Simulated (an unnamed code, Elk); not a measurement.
## PbO2 (model structure): what the settings do to the optical spectrum

How far do the settings move the optical read-outs of PbO2 (model structure)? The structure is a model built here, which may or may not match a known phase. The cell is first relaxed with the unnamed code.

Method: DFT, PBE, all-electron APW+lo, Dirac cores, scalar-relativistic bands, independent-particle optical response without local fields, in Elk 11.2.3 (patched build).

## 1. Set-up

The cell holds 3 atoms: 1 Pb and 2 O. Cell: a = 3.309 Å, b = 3.309 Å, c = 27.956 Å, α = 90.0°, β = 90.0°, γ = 60.0°. All Sn replaced by Pb in a single layer of SnO2. Vacuum lies along c. The height across the vacuum is the one that the program set for its solve, not the one typed.

## 2. Relaxation

Spectra hang on bond lengths, so the cell is first brought to its minimum.

This step: DFT, PBE, plane-wave PAW, default files, scalar-relativistic, relaxation (unnamed code).

Input file input.yaml:

```yaml
crystal:
  lattice:
    - [3.3093720308, -2.9e-09, 0.0]
    - [1.6546860179, 2.8660002478, 0.0]
    - [0.0, 0.0, 18.03074667]
  atoms:
    - { symbol: Pb, position: [0.3333333333, 0.3333333333, 0.5] }
    - { symbol: O, position: [0.0, 0.0, 0.44237743] }
    - { symbol: O, position: [0.6666666667, 0.6666666667, 0.55762257] }
  periodic: [true, true, false]
kpoints:
  mp_grid: { grid: [8, 8, 1] }
scf:
  occupations: { method: fermi_dirac, width: 0.05 }
hamiltonian:
  xc: pbe
output:
  forces: true
  stress: true
relax:
  f_tol: 0.02
  max_steps: 50
  cell: {}
```

On the command line:

```
$ dft run input.yaml --threads 4 --pin off --max-ram 8192MiB --backend cpu --events-out ev --progress --plain --runs-dir out
```

Numbers of over 12 decimals in the logs are rounded to 6 here.

Output:

```text
[...]
F+E_penalty+E_count = -13038.43642464 eV   max|allowed force component| = 4.060e-4 eV/Å   (the final SCF, on the basis selected at the relaxed cell)
  cell:  # Å, volume = 282.0619 Å³
    - [3.413266, -2.9842096900099126e-9, 0]
    - [1.706633, 2.955975, 0]
    - [0, 0, 27.955912]
  atoms:
    - { symbol: Pb, position: [0.333333, 0.333333, 0.322485] }
    - { symbol: O, position: [4.445069802297694e-19, 0, 0.284500] }
    - { symbol: O, position: [0.666667, 0.666667, 0.360471] }
[key lines of the parts left out:]
SCF converged after 5 iterations
Free energy (F): -13038.436425 eV
Fermi energy:    -7.365868 eV
P = ½ c Tr σ = 0.0266 N/m
```

The job ended after 5.5 s (4 threads of Arm Neoverse V2, shared host; peak memory 0.51 GiB; 18 s of CPU time).

With the open boundary the program solves in a cell lengthened to 28.0 Å along the normal; volumes below are of that cell.

The steps of the relaxation:

| step | energy less that of the first step (eV) | largest force component (eV/Å) | volume (Å³) |
| --- | --- | --- | --- |
| 1 | 0.0000 | 0.8318 | 265.15 |
| 2 | -0.1234 | 0.0346 | 279.37 |
| 3 | -0.1233 | 0.0228 | 281.21 |
| 4 | -0.1234 | 0.0028 | 281.12 |
| 5* | -0.1357 | 0.0017 | 281.12 |
| 6 | -0.1355 | 0.0004 | 282.06 |
| 7* | -0.1359 | 0.0004 | 282.06 |

Relaxation steps marked * repeat the geometry before them on a plane-wave basis chosen anew for their cell, so energy and pressure can jump there.

Forces are held to the 12 operations that the run works with; a distortion that breaks them can't arise in this run.

| cell as run | before | after | change |
| --- | --- | --- | --- |
| a (Å) | 3.309 | 3.413 | +3.1 % |
| b (Å) | 3.309 | 3.413 | +3.1 % |

The atoms that moved most (Å, along periodic axes as changes of fractional coordinates times the final cell, across vacuum about the mean position):

| atom | dx | dy | dz | length |
| --- | --- | --- | --- | --- |
| O3 | 0.000 | 0.000 | 0.023 | 0.023 |
| O2 | 0.000 | 0.000 | -0.023 | 0.023 |

The relaxed structure:

```
Pb O
1.0
     3.41327    0.00000    0.00000
     1.70663    2.95597    0.00000
     0.00000    0.00000   27.95591
Pb O
1 2
Direct
  0.33333 0.33333 0.32249
  0.00000 0.00000 0.28450
  0.66667 0.66667 0.36047
```

The relaxation ends with a largest force component of 4.1e-4 eV/Å.

## 3. Ground state

The self-consistent density comes first; it also tells whether there is a gap, which decides the occupations and the need for a Drude term.

This step: DFT, PBE, all-electron APW+lo, Dirac cores, scalar-relativistic bands, ground state (Elk 11.2.3 (patched build)).

The cell differs from the one that the last finished run ended in (c 27.956 → 18.031 Å).

Input file elk.in:

```
tasks
  0
  120

xctype
  20

nempty
  30

lorbcnd
  .true.

rgkmax
  7.0

swidth
  0.0018375

maxscl
  100

epsengy
  1e-05

sppath
  './'

avec
  6.450137400574 -0.000000005671 0.000000000000
  3.225068705198 5.585982843961 0.000000000000
  0.000000000000 0.000000000000 34.073173028808

atoms
  2
  'Pb.in'
  1
  0.333333333333 0.333333333333 0.500000000000   0.000 0.000 0.000
  'O.in'
  2
  0.000000000000 1.000000000000 0.441104628000   0.000 0.000 0.000
  0.666666666667 0.666666666667 0.558895372000   0.000 0.000 0.000

ngridk
  19 19 1
```

On the command line:

```
$ OMP_NUM_THREADS=4 elk
```

Output:

```text
┌─────────────────────────┐
│ Elk code version 11.2.3 │
└─────────────────────────┘

All units are atomic (Hartree, Bohr, etc.)

┌─────────────────────────────────────────────────┐
│ Ground-state run starting from atomic densities │
└─────────────────────────────────────────────────┘

Lattice vectors :
   6.450137401     -0.5671000000E-08   0.000000000
   3.225068705       5.585982844       0.000000000
   0.000000000       0.000000000       34.07317303

Reciprocal lattice vectors :
  0.9741165054     -0.5624064278       0.000000000
[...]
species : 2 (O)
   atom 1                    :    7.148125037     ( -0.2022144536E-06)
   atom 2                    :    7.148125037     ( -0.2022144536E-06)
 total in muffin-tins        :    94.05121574
 total calculated charge     :    97.99285428
 total charge                :    98.00000000
 error                       :   0.7145721771E-02

┌──────────────────────────────┐
│ Self-consistent loop stopped │
└──────────────────────────────┘

Warning : core states of species 1 leak from the muffin-tin :   0.3967829424E-02

Warning : the occupied levels lie far from the species files' linearisation energy :   0.4275417479

Wrote STATE.OUT
[key lines of the parts left out:]
total energy                :     -21079.093746156
```

This step gave:

- total energy: -21079 Ha
- Fermi energy: -4.670 eV
- DOS at the Fermi level: 8.84e-6 states/eV/cell
- gap on the k-mesh: 1.289 eV
- direct gap on the mesh: 1.652 eV

There is a gap, 1.29 eV on this mesh (points off the mesh can give less), so no carriers' term is needed.

## 4. Independent particles

The spectrum is a sum over vertical transitions between filled and empty bands at the fixed density, so many empty bands are needed.

This step: DFT, PBE, all-electron APW+lo, Dirac cores, scalar-relativistic bands, independent-particle optical response without local fields (Elk 11.2.3 (patched build)).

Changes to elk.in since step 3:

```diff
@@ -1,4 +1,7 @@
 tasks
-  0
-  120
+  121
+
+optcomp
+  1 1
+  3 3
 
@@ -17,9 +20,7 @@
 swidth
-  0.0018375
+  0.0036749
 
-maxscl
-  100
-
-epsengy
-  1e-05
+wplot
+  400 100 0
+  0.0 0.55124
```

On the command line:

```
$ OMP_NUM_THREADS=4 elk
```

Output:

```text
┌─────────────────────────────────┐
│ Elk code version 11.2.3 started │
└─────────────────────────────────┘

Info(readinput): the functional depends on the density's gradient
 muffin-tin radial points multiplied by    2.00000
 (not where nrmtscf is given)

┌────────────────────┐
│ Current task : 121 │
└────────────────────┘
Info(checkmt): changed muffin-tin radius of species 1 (Pb) from   2.8000 to   2.5445
Info(checkmt): changed muffin-tin radius of species 2 (O) from   1.8000 to   1.6358

Info(findsymcrys): atomic basis shift (lattice) :
  0.6666666667      0.6666666667      0.5000000000
See GEOMETRY.OUT for new atomic positions

Info(dielectric):
 dielectric tensor written to EPSILON_ij.OUT
 optical conductivity written to SIGMA_ij.OUT
 for components
  i = 1, j = 1
  i = 3, j = 3

┌──────────────────┐
│ Elk code stopped │
└──────────────────┘
```

This step gave:

```
static polarisability along x : 2.129 Å
strongest absorbance peak     : 6.855 eV
peak absorbance               : 16.31 %
```

Values under the direct gap are tails of Lorentzian lines. The absorbance of the free sheet, E ∥ x by photon energy; read off at these points:

photon energy (eV), absorbance of the free sheet, E ∥ x (%) and a bar:
```
     0.00        0.0 
     0.50        0.0 
     1.00        0.0 
     1.50        0.1 
     2.00        0.5 #
     2.50        2.5 #####
     3.00        4.4 ########
     3.50        4.5 ########
     4.00        3.3 ######
     4.50        4.1 ########
     5.00        4.6 ########
     5.50        6.5 ############
     5.85       11.1 ####################
     6.00       10.1 ###################
     6.50       10.6 ###################
     6.86       16.3 ##############################
     7.00       14.4 ###########################
     7.50        4.5 ########
     7.69        5.7 ###########
     8.00        3.2 ######
     8.50        2.9 #####
     9.00        3.4 ######
     9.50        2.6 #####
    10.00        4.1 ########
    10.50        4.7 #########
    11.00        6.3 ############
    11.44        8.1 ###############
    11.50        7.9 ###############
    12.00        5.5 ##########
    12.50        4.3 ########
    13.00        4.9 #########
    13.50        5.6 ##########
    14.00        6.1 ###########
    14.50        4.7 #########
```

The most distinct maxima of the absorbance of the free sheet, E ∥ x lie at 5.85, 6.86, 11.44 and 13.95 eV, the highest at 6.86 eV. 

## 5. RPA with local fields

The induced potential is part of this response.

This step: DFT, PBE, all-electron APW+lo, Dirac cores, scalar-relativistic bands, RPA, optical limit (Elk 11.2.3 (patched build)).

Changes to elk.in since step 4:

```diff
@@ -1,3 +1,9 @@
 tasks
-  121
+  320
+
+fxctype
+  1
+
+gmaxrf
+  2.2
```

On the command line:

```
$ OMP_NUM_THREADS=4 elk
```

Output:

```text
┌─────────────────────────────────┐
│ Elk code version 11.2.3 started │
└─────────────────────────────────┘

Info(readinput): the functional depends on the density's gradient
 muffin-tin radial points multiplied by    2.00000
 (not where nrmtscf is given)

┌────────────────────┐
│ Current task : 320 │
└────────────────────┘
Info(checkmt): changed muffin-tin radius of species 1 (Pb) from   2.8000 to   2.5445
Info(checkmt): changed muffin-tin radius of species 2 (O) from   1.8000 to   1.6358

Info(findsymcrys): atomic basis shift (lattice) :
  0.6666666667      0.6666666667      0.5000000000
See GEOMETRY.OUT for new atomic positions
```

The run was cut off at its time limit.

## 6. Loss at finite momentum

At finite momentum transfer the loss function −Im 1/ε shows plasmons and single-particle transitions.

This step: DFT, PBE, all-electron APW+lo, Dirac cores, scalar-relativistic bands, RPA, finite momentum transfer (Elk 11.2.3 (patched build)).

Changes to elk.in since step 5:

```diff
@@ -9,5 +9,4 @@
 
-optcomp
-  1 1
-  3 3
+vecql
+  0.263157894737 0.000000000000 0.000000000000
 
@@ -30,3 +29,3 @@
   400 100 0
-  0.0 0.55124
+  0.0 1.10248
```

On the command line:

```
$ OMP_NUM_THREADS=4 elk
```

Output:

```text
┌─────────────────────────────────┐
│ Elk code version 11.2.3 started │
└─────────────────────────────────┘

Info(readinput): the functional depends on the density's gradient
 muffin-tin radial points multiplied by    2.00000
 (not where nrmtscf is given)

Info(elk): several copies of Elk may be running in this path
(this could be intentional, or result from a previous crash,
 or arise from an incorrect MPI compilation)

┌────────────────────┐
│ Current task : 320 │
└────────────────────┘
Info(checkmt): changed muffin-tin radius of species 1 (Pb) from   2.8000 to   2.5445
Info(checkmt): changed muffin-tin radius of species 2 (O) from   1.8000 to   1.6358

Info(findsymcrys): atomic basis shift (lattice) :
  0.6666666667      0.6666666667      0.5000000000
See GEOMETRY.OUT for new atomic positions
```

The run was cut off at its time limit.

## 7. Results

| Property | Result |
| --- | --- |
| static polarisability along x | 2.13 Å |
| strongest absorbance peak | 6.85 eV |
| peak absorbance | 16.3 % |

What this shows: In the base run the highest peak of the absorbance is 16.3 % of normally incident light, at 6.85 eV (E ∥ x, up to 15 eV). Excitons and phonon-assisted transitions are missing, and so are local fields; PBE gaps are as a rule too small, which pulls the onset down and the polarisability up, while the missing spin-orbit coupling works the other way with such heavy atoms. Spin-orbit coupling is left out although heavy atoms are present. The sum runs over mesh points, so small or evenly spaced maxima can still be ripples of the mesh. In the base run the cell is 18.0 Å high, and the in-plane polarisability is (ε − 1) times that height over 4π; a run in another cell uses its own height. The mesh misses the corner K of the hexagonal zone, so gaps read from it can be too wide where band edges lie there. Besides steps told in other documents, this task had 3 steps that ran out of time; those not told in a step above aren't shown.

[Machine, clock and banner lines and Python warnings are left out of the logs.]

[Logs are printed without paths, hosts, clocks, repeated set-up lines and the standing remarks that a program may print on its own settings, such as how far it seeks lower states.]

[Hosts, paths, dates, database ids (printed as entryN), source tags and the programs' standing remarks are cut or masked in the printed files.]
